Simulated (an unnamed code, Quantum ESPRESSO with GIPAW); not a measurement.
# Boron: NMR parameters from first principles

The task is to compute the NMR parameters of Boron site by site.

Program: Quantum ESPRESSO with GIPAW 8.0dev (patched build). Level of theory: DFT, PBEsol, plane-wave PAW (pslibrary 1.0.0 recipes), scalar-relativistic, GIPAW; a patched development version of the program. Results are calculated unless marked as measured.

### Step 1. The starting structure

Symmetry: R-3m, No. 166, trigonal system. The conventional cell has a = 4.918 Å, b = 4.918 Å, c = 12.581 Å, α = 90.00°, β = 90.00°, γ = 120.00°. B has 5 B at 1.78 to 1.80 Å nearest. Nearest to B lie 6 B at 1.68 to 1.80 Å.

The cell is an entry of the Crystallography Open Database; it need not be the form that is stable at ambient conditions.

This structure had its atoms relaxed beforehand (DFT, PBEsol, plane-wave PAW, default files (PAW set soft_2), scalar-relativistic, the unnamed code), starting from the database entry, since shieldings follow bond lengths closely.

### Step 2. Ground state

First the ground state. The response equations take the occupied wavefunctions as exact, so conv_thr is set much tighter than for an energy. No empty states are asked for: the response is solved without them. The mesh has a spacing of 0.32 Å⁻¹ at most. The PAW files were made with ld1.x from the pslibrary 1.0.0 recipes, with GIPAW reconstruction switched on.

Input file scf.in:

```
&control
  calculation = 'scf'
  prefix = 'x'
  outdir = './tmp/'
  pseudo_dir = './'
/
&system
  ibrav = 0
  nat = 12
  ntyp = 1
  ecutwfc = 55
  ecutrho = 330
  nbnd = 18
/
&electrons
  conv_thr = 1.0d-10
  mixing_beta = 0.7
  electron_maxstep = 100
/
ATOMIC_SPECIES
  B 10.810 B.pbesol-n-kjpaw_psl.1.0.0-gipaw.UPF
CELL_PARAMETERS angstrom
  2.45895000 1.41967544 4.19350000
  -2.45895000 1.41967544 4.19350000
  0.00000000 -2.83935089 4.19350000
ATOMIC_POSITIONS crystal
  B 0.77929072 0.77929072 0.36890887
  B 0.36890887 0.77929072 0.77929072
  B 0.77929072 0.36890887 0.77929072
  B 0.63109113 0.22070928 0.22070928
  B 0.22070928 0.22070928 0.63109113
  B 0.22070928 0.63109113 0.22070928
  B 0.98981481 0.98981481 0.34557242
  B 0.34557242 0.98981481 0.98981481
  B 0.98981481 0.34557242 0.98981481
  B 0.65442758 0.01018519 0.01018519
  B 0.01018519 0.01018519 0.65442758
  B 0.01018519 0.65442758 0.01018519
K_POINTS automatic
  5 5 5 0 0 0
```

Started as:

```console
> mpirun -np 4 pw.x -nk 4 -in scf.in > scf.out
```

What it wrote:

```text
using ibrav=0 with symmetry is DISCOURAGED, use correct ibrav instead

     bravais-lattice index     =            0
     lattice parameter (alat)  =       9.5702  a.u.
     unit-cell volume          =     592.7387 (a.u.)^3
     number of atoms/cell      =           12
     number of atomic types    =            1
     number of electrons       =        36.00
     number of Kohn-Sham states=           18
     kinetic-energy cutoff     =      55.0000  Ry
     charge density cutoff     =     330.0000  Ry
     scf convergence threshold =      1.0E-10
     mixing beta               =       0.7000
     number of iterations used =            8  plain     mixing
     Exchange-correlation= SLA-PW-PSX-PSC
                           (   1   4  10   8   0   0   0)
[...]
B                 3.00    10.81000     B ( 1.00)

     12 Sym. Ops., with inversion, found
[...]
number of k points=    19
[...]
Dense  grid:    59931 G-vectors     FFT dimensions: (  60,  60,  60)

     Smooth grid:    32587 G-vectors     FFT dimensions: (  45,  45,  45)

     Check: negative core charge=   -0.000001

     Initial potential from superposition of free atoms

     starting charge      35.9966, renormalised to      36.0000
     Starting wfcs are   48 randomized atomic wfcs

     Self-consistent Calculation

     iteration #  1     ecut=    55.00 Ry     beta= 0.70
     Davidson diagonalization with overlap
     ethr =  1.00E-02,  avg # of iterations =  2.0

     total energy              =    -134.24603508 Ry
     estimated scf accuracy    <       0.88496390 Ry

     iteration #  2     ecut=    55.00 Ry     beta= 0.70
     Davidson diagonalization with overlap
     ethr =  2.46E-03,  avg # of iterations =  2.7

     total energy              =    -134.42653584 Ry
     estimated scf accuracy    <       0.21009592 Ry

     iteration #  3     ecut=    55.00 Ry     beta= 0.70
     Davidson diagonalization with overlap
     ethr =  5.84E-04,  avg # of iterations =  2.3

     total energy              =    -134.47249712 Ry
     estimated scf accuracy    <       0.00409925 Ry

[...]
total energy              =    -134.47322713 Ry
[...]
iteration # 10     ecut=    55.00 Ry     beta= 0.70
     Davidson diagonalization with overlap
     ethr =  1.49E-12,  avg # of iterations =  5.9

     total energy              =    -134.47322713 Ry
     estimated scf accuracy    <          1.3E-10 Ry

     iteration # 11     ecut=    55.00 Ry     beta= 0.70
     Davidson diagonalization with overlap
     ethr =  3.71E-13,  avg # of iterations =  2.1

     End of self-consistent calculation
     [one-electron energies left out]

!    total energy              =    -134.47322713 Ry
     total all-electron energy =      -593.515402 Ry
     estimated scf accuracy    <          3.1E-11 Ry

     The total energy is the sum of the following terms:
     one-electron contribution =      26.46856250 Ry
     hartree contribution      =       8.31948272 Ry
     xc contribution           =     -35.19764429 Ry
     ewald contribution        =     -74.21675622 Ry
     one-center paw contrib.   =     -59.84687184 Ry

     convergence has been achieved in  11 iterations
[...]
JOB DONE.
```

The job ended after 15 s (4 MPI ranks of Arm Neoverse V2, shared host; peak memory 0.42 GiB; 58 s of CPU time).

It converged in 11 cycles to an estimated accuracy of 3e-11 Ry, on 19 irreducible k-points.

### Step 3. Magnetic response

The job finds the current that a weak uniform field induces (applied as a long wave, q_gipaw) and the field that this current makes at each nucleus. On atoms with p or d valence electrons much of the paramagnetic part arises close to the nucleus, where the PAW partial waves rebuild the true states. pawproj makes the reconstruction use the PAW data sets' own projectors.

Input file nmr.in:

```
&inputgipaw
  job = 'nmr'
  prefix = 'x'
  tmp_dir = './tmp/'
  restart_mode = 'from_scratch'
  verbosity = 'low'
  q_gipaw = 0.01
  spline_ps = .true.
  conv_threshold = 1.0d-14
  use_nmr_macroscopic_shape = .false.
  pawproj(1) = .true.
/
```

Started as:

```console
> mpirun -np 4 gipaw.x -in nmr.in > nmr.out
```

What it wrote:

```text
[banner, memory and clock lines left out]
[a note of our patched build left out]

     Parallelizing q-star over 1 images

     IMPORTANT: XC functional enforced from input :
     Exchange-correlation= PBESOL
                           (   1   4  10   8   0   0   0)
     Any further DFT definition will be discarded
     Please, verify this is what you really want

     Check: negative core charge=   -0.000001
[...]
WARNING: some symmetry operations do not permute x, y and z, so the susceptibility and the shape term are
     wrong: all shieldings move alike (in wurtzite BN nosym gave 13 and 6 ppm more at 3 and 6 points an axis).
     Run pw.x with nosym, and raise the mesh until the susceptibility stays

     alpha_pv=     32.0941 eV

     spline_ps is .false., expect some extrapolation errors

     q-space interpolation up to    66.00 Rydberg

     GIPAW job: nmr
     NMR macroscopic correction: no
[...]
Computing the magnetic susceptibility     isolve=0    ethr=  0.1000E-13
     Starting from scratch
     k-point #    1 of    19      pool #  1    cpu time:       0.3
[...]
End of magnetic susceptibility calculation

     f-sum rule (1st term):
           -35.8153          0.0000          0.0000
             0.0000        -35.8153         -0.0000
            -0.0000         -0.0000        -35.7740

     f-sum rule (2nd term):
            -0.0026          0.0000          0.0000
            -0.0000         -0.0026         -0.0000
             0.0000         -0.0000         -0.0015

     f-sum rule (should be   -35.7647):
           -35.8179          0.0000          0.0000
             0.0000        -35.8179         -0.0000
            -0.0000         -0.0000        -35.7756

[... susceptibilities left out ...]
     Contributions to the NMR chemical shifts: -------------------------------

     Macroscopic shape contribution in ppm:                    0.00
             0.0000          0.0000          0.0000
             0.0000          0.0000          0.0000
             0.0000          0.0000          0.0000

     Core contribution in ppm:

     Atom  1  B   pos: (  0.000000  0.230084  1.596054)  core sigma:         164.77
     Atom  2  B   pos: ( -0.199258 -0.115042  1.596054)  core sigma:         164.77
     Atom  3  B   pos: (  0.199258 -0.115042  1.596054)  core sigma:         164.77
     Atom  4  B   pos: (  0.199258  0.115042  0.888089)  core sigma:         164.77
     Atom  5  B   pos: ( -0.000000 -0.230084  0.888089)  core sigma:         164.77
     Atom  6  B   pos: ( -0.199258  0.115042  0.888089)  core sigma:         164.77
     Atom  7  B   pos: ( -0.000000  0.361199  1.925378)  core sigma:         164.77
     Atom  8  B   pos: ( -0.312808 -0.180600  1.925378)  core sigma:         164.77
     Atom  9  B   pos: (  0.312808 -0.180600  1.925378)  core sigma:         164.77
     Atom 10  B   pos: (  0.312808  0.180600  0.558765)  core sigma:         164.77
     Atom 11  B   pos: (  0.000000 -0.361199  0.558765)  core sigma:         164.77
     Atom 12  B   pos: ( -0.312808  0.180600  0.558765)  core sigma:         164.77

     Bare contribution in ppm:

     Atom  1  B   pos: (  0.000000  0.230084  1.596054)  bare sigma:         -49.43
[...]
Atom  2  B   pos: ( -0.199258 -0.115042  1.596054)  bare sigma:         -49.43
[...]
Atom  3  B   pos: (  0.199258 -0.115042  1.596054)  bare sigma:         -49.43
[...]
Atom  4  B   pos: (  0.199258  0.115042  0.888089)  bare sigma:         -49.43
[...]
Atom  5  B   pos: ( -0.000000 -0.230084  0.888089)  bare sigma:         -49.43
[...]
Atom  6  B   pos: ( -0.199258  0.115042  0.888089)  bare sigma:         -49.43
[...]
Atom  7  B   pos: ( -0.000000  0.361199  1.925378)  bare sigma:         -46.56
[...]
Atom  8  B   pos: ( -0.312808 -0.180600  1.925378)  bare sigma:         -46.56
[...]
Atom  9  B   pos: (  0.312808 -0.180600  1.925378)  bare sigma:         -46.56
[...]
Atom 10  B   pos: (  0.312808  0.180600  0.558765)  bare sigma:         -46.56
[...]
Atom 11  B   pos: (  0.000000 -0.361199  0.558765)  bare sigma:         -46.56
[...]
Atom 12  B   pos: ( -0.312808  0.180600  0.558765)  bare sigma:         -46.56
[...]
Diamagnetic contribution in ppm:

     Atom  1  B   pos: (  0.000000  0.230084  1.596054)  dia sigma:           3.13
[...]
Atom  2  B   pos: ( -0.199258 -0.115042  1.596054)  dia sigma:           3.13
[...]
Atom  3  B   pos: (  0.199258 -0.115042  1.596054)  dia sigma:           3.13
[...]
Atom  4  B   pos: (  0.199258  0.115042  0.888089)  dia sigma:           3.13
[...]
Atom  5  B   pos: ( -0.000000 -0.230084  0.888089)  dia sigma:           3.13
[...]
Atom  6  B   pos: ( -0.199258  0.115042  0.888089)  dia sigma:           3.13
[...]
Atom  7  B   pos: ( -0.000000  0.361199  1.925378)  dia sigma:           3.33
[...]
Atom 10  B   pos: (  0.312808  0.180600  0.558765)  dia sigma:           3.33
[...]
Atom 11  B   pos: (  0.000000 -0.361199  0.558765)  dia sigma:           3.33
[...]
Atom 12  B   pos: ( -0.312808  0.180600  0.558765)  dia sigma:           3.33
[...]
Paramagnetic contribution in ppm:

     Atom  1  B   pos: (  0.000000  0.230084  1.596054)  para sigma:         -37.98
[...]
Atom  2  B   pos: ( -0.199258 -0.115042  1.596054)  para sigma:         -37.98
[...]
Atom  3  B   pos: (  0.199258 -0.115042  1.596054)  para sigma:         -37.98
[...]
Atom  4  B   pos: (  0.199258  0.115042  0.888089)  para sigma:         -37.98
[...]
Atom  5  B   pos: ( -0.000000 -0.230084  0.888089)  para sigma:         -37.98
[...]
Atom  6  B   pos: ( -0.199258  0.115042  0.888089)  para sigma:         -37.98
[...]
Atom  7  B   pos: ( -0.000000  0.361199  1.925378)  para sigma:         -38.17
[...]
Atom  8  B   pos: ( -0.312808 -0.180600  1.925378)  para sigma:         -38.17
[...]
Atom  9  B   pos: (  0.312808 -0.180600  1.925378)  para sigma:         -38.17
[...]
Atom 10  B   pos: (  0.312808  0.180600  0.558765)  para sigma:         -38.17
[...]
Atom 11  B   pos: (  0.000000 -0.361199  0.558765)  para sigma:         -38.17
[...]
Atom 12  B   pos: ( -0.312808  0.180600  0.558765)  para sigma:         -38.17
[...]
Paramagnetic US occ-occ contribution in ppm:

     Atom  1  B   pos: (  0.000000  0.230084  1.596054)  para_oo sigma:          -0.01
[...]
Atom  2  B   pos: ( -0.199258 -0.115042  1.596054)  para_oo sigma:          -0.01
[...]
Atom  3  B   pos: (  0.199258 -0.115042  1.596054)  para_oo sigma:          -0.01
[...]
Atom  4  B   pos: (  0.199258  0.115042  0.888089)  para_oo sigma:          -0.01
[...]
Atom  5  B   pos: ( -0.000000 -0.230084  0.888089)  para_oo sigma:          -0.01
[...]
Atom  6  B   pos: ( -0.199258  0.115042  0.888089)  para_oo sigma:          -0.01
[...]
Atom  7  B   pos: ( -0.000000  0.361199  1.925378)  para_oo sigma:          -0.01
[...]
Atom  8  B   pos: ( -0.312808 -0.180600  1.925378)  para_oo sigma:          -0.01
[...]
Atom  9  B   pos: (  0.312808 -0.180600  1.925378)  para_oo sigma:          -0.01
[...]
Atom 10  B   pos: (  0.312808  0.180600  0.558765)  para_oo sigma:          -0.01
[...]
Atom 11  B   pos: (  0.000000 -0.361199  0.558765)  para_oo sigma:          -0.01
[...]
Atom 12  B   pos: ( -0.312808  0.180600  0.558765)  para_oo sigma:          -0.01
[...]
Paramagnetic US L_R Q_R contribution in ppm:

     Atom  1  B   pos: (  0.000000  0.230084  1.596054)  para_lq sigma:          -2.89
[...]
Atom  2  B   pos: ( -0.199258 -0.115042  1.596054)  para_lq sigma:          -2.89
[...]
Atom  3  B   pos: (  0.199258 -0.115042  1.596054)  para_lq sigma:          -2.89
[...]
Atom  4  B   pos: (  0.199258  0.115042  0.888089)  para_lq sigma:          -2.89
[...]
Atom  5  B   pos: ( -0.000000 -0.230084  0.888089)  para_lq sigma:          -2.89
[...]
Atom  6  B   pos: ( -0.199258  0.115042  0.888089)  para_lq sigma:          -2.89
[...]
Atom  7  B   pos: ( -0.000000  0.361199  1.925378)  para_lq sigma:          -3.01
[...]
Atom  8  B   pos: ( -0.312808 -0.180600  1.925378)  para_lq sigma:          -3.01
[...]
Atom  9  B   pos: (  0.312808 -0.180600  1.925378)  para_lq sigma:          -3.01
[...]
Atom 10  B   pos: (  0.312808  0.180600  0.558765)  para_lq sigma:          -3.01
[...]
Atom 11  B   pos: (  0.000000 -0.361199  0.558765)  para_lq sigma:          -3.01
[...]
Atom 12  B   pos: ( -0.312808  0.180600  0.558765)  para_lq sigma:          -3.01
[...]
Total NMR chemical shifts in ppm: ---------------------------------------
     (adopting the Simpson convention for anisotropy and asymmetry)-----------

     Atom  1  B   pos: (  0.000000  0.230084  1.596054)  Total sigma:          77.59
            79.2438         -0.0000          0.0000
             0.0000         65.8126         -6.9223
             0.0000        -21.6842         87.7143

     B       1    anisotropy:    -28.26    eta:    0.8245
[...]
Atom  2  B   pos: ( -0.199258 -0.115042  1.596054)  Total sigma:          77.59
[... its tensor is left out ...]
     Atom  3  B   pos: (  0.199258 -0.115042  1.596054)  Total sigma:          77.59
[... its tensor is left out ...]
     Atom  4  B   pos: (  0.199258  0.115042  0.888089)  Total sigma:          77.59
[... its tensor is left out ...]
     Atom  5  B   pos: ( -0.000000 -0.230084  0.888089)  Total sigma:          77.59
[... its tensor is left out ...]
     Atom  6  B   pos: ( -0.199258  0.115042  0.888089)  Total sigma:          77.59
[... its tensor is left out ...]
     Atom  7  B   pos: ( -0.000000  0.361199  1.925378)  Total sigma:          80.34
            73.0242          0.0000          0.0000
             0.0000         81.5477          0.6312
             0.0000        -10.6464         86.4522

     B       7    anisotropy:     13.85    eta:    0.5848
[...]
Atom  8  B   pos: ( -0.312808 -0.180600  1.925378)  Total sigma:          80.34
[... its tensor is left out ...]
     Atom  9  B   pos: (  0.312808 -0.180600  1.925378)  Total sigma:          80.34
[... its tensor is left out ...]
     Atom 10  B   pos: (  0.312808  0.180600  0.558765)  Total sigma:          80.34
[... its tensor is left out ...]
     Atom 11  B   pos: (  0.000000 -0.361199  0.558765)  Total sigma:          80.34
[... its tensor is left out ...]
     Atom 12  B   pos: ( -0.312808  0.180600  0.558765)  Total sigma:          80.34
[... its tensor is left out ...]
```

Wall time 4.1 min (4 MPI ranks); peak memory 0.35 GiB; 16 min of CPU time.

The f-sum rule is met to 0.053 of 35.8 (0.1 %). Converged shieldings require that this miss be small, but a small miss does not prove them. gipaw.x warns that with these symmetry operations the susceptibility and the shape term are unreliable; the other terms are not touched.

From the symmetric part of each tensor, with principal values σ11 ≤ σ22 ≤ σ33: σ_iso is their mean, the span is σ33 − σ11 and the skew 3(σ_iso − σ22)/span. (gipaw.x prints an anisotropy in another convention.)

```csv
site,atom no.,atoms in cell,σ_iso (ppm),span (ppm),skew
B(1),1,6,77.6,36.0,-0.14
B(2),7,6,80.3,16.6,0.35
```

The macroscopic shape term is switched off. For a spherical sample the valence susceptibility of this run would add about 13 ppm to every site, a rough estimate, since the susceptibility converges slowly and lacks part of the PAW terms, above all in hexagonal and trigonal cells. Differences within the crystal don't depend on it, but shieldings of different compounds can't be compared to better than a few ppm without it.

In this run the largest span is that of B(1) (site symmetry m), with principal values 58.7, 79.2 and 94.8 ppm.

How the isotropic values are made up (ppm). The core part is that of the free atom's core; bare is the current of the smooth valence states; the last two are what the PAW spheres add to the diamagnetic and the paramagnetic current:

```csv
site,core,bare,"reconstruction, dia","reconstruction, para"
B(1),164.8,-49.4,3.1,-40.9
B(2),164.8,-46.6,3.3,-41.2
```

(Continued in part 2 of 2.)

[Banner, clock, file and message-heading lines were taken out of the pw.x and gipaw.x logs.]

[Logs are printed without paths, hosts, clocks, repeated set-up lines and the standing remarks that a program may print on its own settings, such as how far it seeks lower states.]

[Hosts, paths, dates, database ids (printed as entryN), source tags and the programs' standing remarks are cut or masked in the printed files.]

[Where no reference line passes its bar on scatter, no shift is given, so a measured shift of this compound may stand uncompared.]
